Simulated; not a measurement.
## Cost against accuracy in the optics of TiSe2

How far do the settings move the optical read-outs of TiSe2? The cell comes from an older database entry, whose edges can differ from later determinations, mostly by under a per cent.

Main program and level: unnamed code; DFT, PBE, plane-wave PAW, default files, scalar-relativistic, independent-particle optical response without local fields.

### 1. Set-up

The structure is trigonal, space group P-3m1 (No. 164). The conventional cell has a = 3.536 Å, b = 3.536 Å, c = 6.004 Å, α = 90.00°, β = 90.00°, γ = 120.00°. Nearest to Se lie 3 Ti at 2.55 Å. Nearest to Ti lie 6 Se at 2.55 Å. Farther neighbours and most contacts between anions are not listed.

Coordinates:

```cif
data_structure
_symmetry_space_group_name_H-M 'P 1'
_symmetry_Int_Tables_number 1
_cell_length_a 3.5360
_cell_length_b 3.5360
_cell_length_c 6.0040
_cell_angle_alpha 90.000
_cell_angle_beta 90.000
_cell_angle_gamma 120.000
_cell_volume 65.01
loop_
_atom_site_label
_atom_site_type_symbol
_atom_site_fract_x
_atom_site_fract_y
_atom_site_fract_z
_atom_site_occupancy
Se1 Se 0.66667 0.33333 0.74480 1
Se2 Se 0.33333 0.66667 0.25520 1
Ti3 Ti 0.00000 0.00000 0.00000 1
```

### 2. Spectrum

The spectrum is a sum over vertical transitions between filled and empty bands at the fixed density, so many empty bands are needed.

input.yaml

```yaml
crystal:
  lattice:
    - [3.536, 0.0, 0.0]
    - [-1.768, 3.0622658278, 0.0]
    - [0.0, 0.0, 6.004]
  atoms:
    - { symbol: Se, position: [0.6666666667, 0.3333333333, 0.7448] }
    - { symbol: Se, position: [0.3333333333, 0.6666666667, 0.2552] }
    - { symbol: Ti, position: [0.0, 0.0, 0.0] }
kpoints:
  mp_grid: { grid: [10, 10, 5] }
scf:
  occupations: { method: fermi_dirac, width: 0.05 }
hamiltonian:
  xc: pbe
  pseudopotentials: { kind: paw }
output:
  optics:
    e_range: [0, 20]
    de: 0.05
    sigma: 0.1
    drude_damping: 0.05
    nscf_kmesh: { grid: [15, 15, 7] }
    bands: { spectra_wanted_up_to: 20 }
```

Launch:

```sh
$ dft run input.yaml --threads 4 --pin off --max-ram 8192MiB --backend cpu --events-out ev --progress --plain --runs-dir out
```

Numbers of over 12 decimals in the logs are rounded to 6 here.

The program printed:

```text
[...]
Crystal: 3 atoms, lattice volume = 65.012 Å³
Basis set: ecut = 420 eV, 1287 PW (Γ)
Bands: 27, of which v1, the nominal top of the filled ones, is band 22 counted from 1 (21 counted from 0)
[...]
Space group: P-3m1 (ITA 164), of the structure as read, at distance tolerance 4.0e-5 Å
k-points: 58 of 500
[...]
SCF 1 converged in 9 iterations: F = -13441.176670 eV  dr2 = 4.47e-13
[...]
SCF converged after 9 iterations
Free energy (F): -13441.176670 eV
[...]
Fermi energy:    9.654249 eV
[...]
(head of the table of spectra)
# intraband_term = drude
# n_periodic_directions = 3
# eps1_interband_at_0(xx yy zz xy xz yz) = 83.250343 83.250343 44.813496 0.000000 0.000000 0.000000
# eps1_interband_at_0_completed(xx yy zz) = 83.283780 83.283780 44.846895
# k_sum = mesh_cells
# eps2_relative_error = 0.0003
# drude_weight_relative_error = 0.0067
# eps1_interband_at_0_relative_error = 0.0037
# f_sum_interband_n_eff(xx yy zz) = 20.382309 20.382309 20.567913
# f_sum_interband_n_eff_momentum_only(xx yy zz) = 17.499671 17.499671 17.678284
# fermi_ev = 9.664056
# fermi_mp_grid = 15 15 7
# fermi_mp_shift = 0 0 0
# occupation_method = fermi_dirac
# smearing_width_ev = 5e-2
# drude_damping_ev = 5e-2
# drude_plasma_energy_squared_ev2(xx yy zz xy xz yz) = 7.159678 7.159678 2.989874 0.000000 0.000000 0.000000
# drude_plasma_energy_ev(xx yy zz) = 2.675757 2.675757 1.729125
# f_sum_intraband_n_eff(xx yy zz) = 0.337578 0.337578 0.140972
# f_sum_n_eff(xx yy zz) = 20.719887 20.719887 20.708885 of n_electrons = 44.000000
```

Wall time 6.6 min (4 threads of Arm Neoverse V2, shared host); peak memory 2 GiB.

Numbers from this step:

```
main peak of the optical conductivity above 1 eV, first axis : 9.240 eV
Drude plasma energy, first axis                              : 2.676 eV
bands summed                                                 : 60
spectra valid up to                                          : 30.21 eV
program's estimate of the k-sum error in Im epsilon          : 0.03 %
electrons in the f-sum                                       : 20.72
```

The Im ε has structure finer than the step of the table below, so its rows give means over 1 eV, whole bins alone (the curve runs from 0.3 to 20 eV). Peaks (eV: height): E ∥ x or y 1.2: 35.3, 3.3: 12.3, 9.2: 5.69; E ∥ z 1.3: 9.31, 3.7: 14.6, 8.4: 7.33.

Im ε against photon energy; means over each step:

```tsv
photon energy (eV)	E ∥ x or y	E ∥ z
1	26.9	8.83
2	11.5	6.41
3	10.2	8.64
4	11.0	12.9
5	6.81	7.96
6	3.71	5.10
7	1.87	3.59
8	3.92	5.80
9	5.48	5.44
10	4.14	3.69
11	3.45	3.71
12	2.48	2.55
13	1.92	2.08
14	1.62	1.28
15	1.02	0.835
16	0.663	0.599
17	0.460	0.488
18	0.364	0.433
19	0.273	0.306
```

### 3. Functional LDA

The cell stays as it is, so only the potential changes with the functional.

This step: DFT, LDA, plane-wave PAW, default files, scalar-relativistic, independent-particle optical response without local fields.

Changes to input.yaml since step 2:

```diff
@@ -14,3 +14,3 @@
 hamiltonian:
-  xc: pbe
+  xc: lda
   pseudopotentials: { kind: paw }
```

The program printed:

```text
[...]
Crystal: 3 atoms, lattice volume = 65.012 Å³
Basis set: ecut = 420 eV, 1287 PW (Γ)
Bands: 27, of which v1, the nominal top of the filled ones, is band 22 counted from 1 (21 counted from 0)
[...]
k-points: 58 of 500
[...]
SCF 1 converged in 9 iterations: F = -13220.237913 eV  dr2 = 3.09e-12
[...]
SCF converged after 9 iterations
Free energy (F): -13220.237913 eV
[...]
Fermi energy:    9.311323 eV
[...]
(head of the table of spectra)
# intraband_term = drude
# n_periodic_directions = 3
[...]
# eps1_interband_at_0_completed(xx yy zz) = 86.537152 86.537152 51.065434
# k_sum = mesh_cells
# eps2_relative_error = 0.0003
# drude_weight_relative_error = 0.0058
# eps1_interband_at_0_relative_error = 0.0037
# f_sum_interband_n_eff(xx yy zz) = 20.308936 20.308936 20.497483
# f_sum_interband_n_eff_momentum_only(xx yy zz) = 17.474946 17.474946 17.656457
# fermi_ev = 9.327065
# fermi_mp_grid = 15 15 7
# fermi_mp_shift = 0 0 0
# occupation_method = fermi_dirac
# smearing_width_ev = 5e-2
# drude_damping_ev = 5e-2
[...]
# drude_plasma_energy_ev(xx yy zz) = 2.820677 2.820677 1.927641
# f_sum_intraband_n_eff(xx yy zz) = 0.375135 0.375135 0.175200
# f_sum_n_eff(xx yy zz) = 20.684071 20.684071 20.672683 of n_electrons = 44.000000
```

Run time: 6.5 min. Hardware: 4 threads; peak memory 2.1 GiB.

Numbers from this step:

- main peak of the optical conductivity above 1 eV, first axis: 9.151 eV
- Drude plasma energy, first axis: 2.821 eV
- spectra valid up to: 30.13 eV
- electrons in the f-sum: 20.68

The runs together, line E ∥ x or y. Im ε, E ∥ x or y against photon energy; read off at these points:

```tsv
photon energy (eV)	base run	functional LDA
0.50	8.71	10.2
1.00	28.1	32.8
1.20	35.3	36.8
1.35	35.0	37.0
1.50	33.4	30.8
2.00	7.41	7.11
2.50	9.02	10.2
3.00	8.60	8.54
3.30	12.3	11.8
3.50	11.5	11.6
4.00	10.9	11.1
4.50	9.69	9.50
5.00	6.78	6.79
5.50	5.46	5.60
6.00	3.62	3.62
6.50	1.82	1.88
7.00	1.87	2.16
7.50	2.38	2.74
8.00	3.70	4.24
8.50	5.52	5.55
9.00	5.50	5.46
9.25	5.69	5.33
9.50	4.54	4.18
10.00	4.22	3.90
10.50	3.82	3.79
11.00	3.62	3.51
11.50	2.95	2.89
12.00	2.37	2.27
12.50	2.03	2.01
13.00	1.98	1.93
13.50	1.70	1.66
14.00	1.81	1.77
14.50	1.22	1.20
15.00	1.02	0.992
15.50	0.816	0.774
16.00	0.672	0.665
16.50	0.533	0.525
17.00	0.445	0.431
17.50	0.413	0.396
18.00	0.362	0.351
18.50	0.319	0.314
19.00	0.270	0.268
19.50	0.256	0.254
20.00	0.215	0.215
```

The conductivity's main peak above 1 eV goes from 9.24 to 9.15 eV and the Drude plasma energy along the first axis goes from 2.68 to 2.82 eV, at about the same cost.

### 4. Functional PBEsol

The geometry of step 2 again, with the functional changed.

This step: DFT, PBEsol, plane-wave PAW, default files, scalar-relativistic, independent-particle optical response without local fields.

Changes to input.yaml since step 3:

```diff
@@ -14,3 +14,3 @@
 hamiltonian:
-  xc: lda
+  xc: pbesol
   pseudopotentials: { kind: paw }
```

Total energies of two functionals don't compare.

The program printed:

```text
[...]
Crystal: 3 atoms, lattice volume = 65.012 Å³
Basis set: ecut = 420 eV, 1287 PW (Γ)
Bands: 27, of which v1, the nominal top of the filled ones, is band 22 counted from 1 (21 counted from 0)
[...]
k-points: 58 of 500
[...]
SCF 1 converged in 9 iterations: F = -13325.729843 eV  dr2 = 6.18e-13
[...]
SCF converged after 9 iterations
Free energy (F): -13325.729843 eV
[...]
Fermi energy:    9.511702 eV
[...]
(head of the table of spectra)
# intraband_term = drude
# n_periodic_directions = 3
[...]
# eps1_interband_at_0_completed(xx yy zz) = 85.081185 85.081185 48.699031
# k_sum = mesh_cells
# eps2_relative_error = 0.0003
# drude_weight_relative_error = 0.0076
# eps1_interband_at_0_relative_error = 0.0037
# f_sum_interband_n_eff(xx yy zz) = 20.346154 20.346154 20.538858
# f_sum_interband_n_eff_momentum_only(xx yy zz) = 17.488026 17.488026 17.672556
# fermi_ev = 9.525879
# fermi_mp_grid = 15 15 7
# fermi_mp_shift = 0 0 0
# occupation_method = fermi_dirac
# smearing_width_ev = 5e-2
# drude_damping_ev = 5e-2
[...]
# drude_plasma_energy_ev(xx yy zz) = 2.783102 2.783102 1.856047
# f_sum_intraband_n_eff(xx yy zz) = 0.365207 0.365207 0.162427
# f_sum_n_eff(xx yy zz) = 20.711361 20.711361 20.701285 of n_electrons = 44.000000
```

It took 6.5 min on 4 threads; peak memory 2.1 GiB.

Read-outs, printed or worked out from the files:

| Item | Value |
| --- | --- |
| main peak of the optical conductivity above 1 eV, first axis | 9.141 eV |
| Drude plasma energy, first axis | 2.783 eV |
| electrons in the f-sum | 20.71 |

The Im ε, E ∥ x or y has structure finer than the step of the table below, so its rows give means over 1 eV, whole bins alone (the curve runs from 0.3 to 20 eV). Peaks (eV: height): base run 1.2: 35.3, 3.3: 12.3, 9.2: 5.69; functional PBEsol 1.4: 36.1, 3.3: 12.0.

The runs together, line E ∥ x or y. Table of Im ε, E ∥ x or y by photon energy; means over each step:

```tsv
photon energy (eV)	base run	functional PBEsol
1	26.9	27.8
2	11.5	11.3
3	10.2	10.2
4	11.0	10.9
5	6.81	6.90
6	3.71	3.87
7	1.87	2.04
8	3.92	4.33
9	5.48	5.38
10	4.14	4.01
11	3.45	3.36
12	2.48	2.39
13	1.92	1.88
14	1.62	1.58
15	1.02	0.996
16	0.663	0.645
17	0.460	0.449
18	0.364	0.352
19	0.273	0.268
```

The conductivity's main peak above 1 eV goes from 9.24 to 9.14 eV and the Drude plasma energy along the first axis goes from 2.68 to 2.78 eV, at about the same cost.

### 5. Norm-conserving files

Norm-conserving potentials need a higher cutoff and treat the core region otherwise than PAW, so they check the potentials.

This step: DFT, PBE, plane waves, norm-conserving files, scalar-relativistic, independent-particle optical response without local fields.

Changes to input.yaml since step 4:

```diff
@@ -14,4 +14,4 @@
 hamiltonian:
-  xc: pbesol
-  pseudopotentials: { kind: paw }
+  xc: pbe
+  pseudopotentials: { kind: nc }
 output:
```

The program printed:

```text
[...]
Crystal: 3 atoms, lattice volume = 65.012 Å³
Basis set: ecut = 1170.089609 eV, 5829 PW (Γ)
Bands: 27, of which v1, the nominal top of the filled ones, is band 22 counted from 1 (21 counted from 0)
[...]
k-points: 58 of 500
[...]
SCF 1 converged in 8 iterations: F = -8219.680390 eV  dr2 = 9.52e-8
[...]
SCF converged after 8 iterations
Free energy (F): -8219.680390 eV
[...]
Fermi energy:    10.071667 eV
[...]
(head of the table of spectra)
# intraband_term = drude
# n_periodic_directions = 3
[...]
# eps1_interband_at_0_completed(xx yy zz) = 82.741635 82.741635 44.920362
# k_sum = mesh_cells
# eps2_relative_error = 0.0005
# drude_weight_relative_error = 0.0084
# eps1_interband_at_0_relative_error = 0.0050
# f_sum_interband_n_eff(xx yy zz) = 22.597906 22.597906 22.764631
# f_sum_interband_n_eff_momentum_only(xx yy zz) = 24.564336 24.564336 24.744256
# fermi_ev = 10.080905
# fermi_mp_grid = 15 15 7
# fermi_mp_shift = 0 0 0
# occupation_method = fermi_dirac
# smearing_width_ev = 5e-2
# drude_damping_ev = 5e-2
[...]
# drude_plasma_energy_ev(xx yy zz) = 2.674272 2.674272 1.755711
# f_sum_intraband_n_eff(xx yy zz) = 0.337204 0.337204 0.145341
# f_sum_n_eff(xx yy zz) = 22.935110 22.935110 22.909972 of n_electrons = 44.000000
```

The job ended after 6.4 min (4 threads; peak memory 3.4 GiB; 23 min of CPU time).

Read-outs, printed or worked out from the files:

```
main peak of the optical conductivity above 1 eV, first axis : 9.239 eV
Drude plasma energy, first axis                              : 2.674 eV
bands summed                                                 : 61
spectra valid up to                                          : 30.97 eV
program's estimate of the k-sum error in Im epsilon          : 0.05 %
electrons in the f-sum                                       : 22.94
```

The runs together, line E ∥ x or y. Table of Im ε, E ∥ x or y by photon energy; read off at these points:

```tsv
photon energy (eV)	base run	norm-conserving files
0.50	8.71	8.78
1.00	28.1	27.9
1.20	35.3	35.1
1.50	33.4	33.3
2.00	7.41	7.43
2.50	9.02	9.06
3.00	8.60	8.64
3.30	12.3	12.2
3.50	11.5	11.4
4.00	10.9	10.9
4.50	9.69	9.65
5.00	6.78	6.80
5.50	5.46	5.48
6.00	3.62	3.63
6.50	1.82	1.82
7.00	1.87	1.86
7.50	2.38	2.38
8.00	3.70	3.68
8.50	5.52	5.47
9.00	5.50	5.42
9.25	5.69	5.62
9.50	4.54	4.47
10.00	4.22	4.14
10.50	3.82	3.75
11.00	3.62	3.55
11.50	2.95	2.89
12.00	2.37	2.30
12.50	2.03	1.98
13.00	1.98	1.93
13.50	1.70	1.64
14.00	1.81	1.79
14.50	1.22	1.19
15.00	1.02	0.991
15.50	0.816	0.785
16.00	0.672	0.646
16.50	0.533	0.508
17.00	0.445	0.421
17.50	0.413	0.389
18.00	0.362	0.341
18.50	0.319	0.300
19.00	0.270	0.253
19.50	0.256	0.239
20.00	0.215	0.201
```

The conductivity's main peak above 1 eV stays at 9.24 eV and the Drude plasma energy along the first axis hardly moves (2.676 to 2.674 eV), at about the same cost.

### 6. Cost and result

Times are for 4 threads of Arm Neoverse V2, shared host. The runs compared:

```tsv
no.	run	Drude plasma energy, first axis (eV)	main peak of the optical conductivity above 1 eV, first axis (eV)	time	memory (GiB)
1	spectrum	2.676	9.240	6.6 min	2.0
2	functional LDA	2.821	9.151	6.5 min	2.1
3	functional PBEsol	2.783	9.141	6.5 min	2.1
4	norm-conserving files	2.674	9.239	6.4 min	3.4
```

### 7. Outcome

- main peak of the optical conductivity above 1 eV, first axis: 9.24 eV
- Drude plasma energy, first axis: 2.68 eV

The Drude plasma energy along the first axis moves most in “functional LDA” (+5 %) and “functional PBEsol” (+4 %). It changes by under 1 % in “norm-conserving files”. Along x the bare Drude plasma energy is 2.7 eV; Re ε first rises through zero at 0.47 eV, far lower, because interband transitions screen the carriers. Im ε is 8.2 there, so the loss peak at that energy is weak. Across the runs of step 6 the Drude plasma energy, first axis runs from 2.67 eV (norm-conserving files) to 2.82 eV (functional LDA). In the base run ε includes the program's bounded estimate of what the bands above those summed add. The carriers' damping of 0.05 eV is typed, not computed; at 0.8 eV the carriers give 3 % of Im ε along the first axis; the rest comes from the sum over bands, which at low energy also holds close bands and the noise of the mesh. The run has no spin polarisation; magnetic order or correlation, untested here, could change the spectrum. The Fermi-Dirac width of 0.05 eV acts as an electron temperature of 580 K in the carriers' term.

[Logs are printed without paths, hosts, clocks, repeated set-up lines and the standing remarks that a program may print on its own settings, such as how far it seeks lower states.]

[Hosts, paths, dates, database ids (printed as entryN), source tags and the programs' standing remarks are cut or masked in the printed files.]
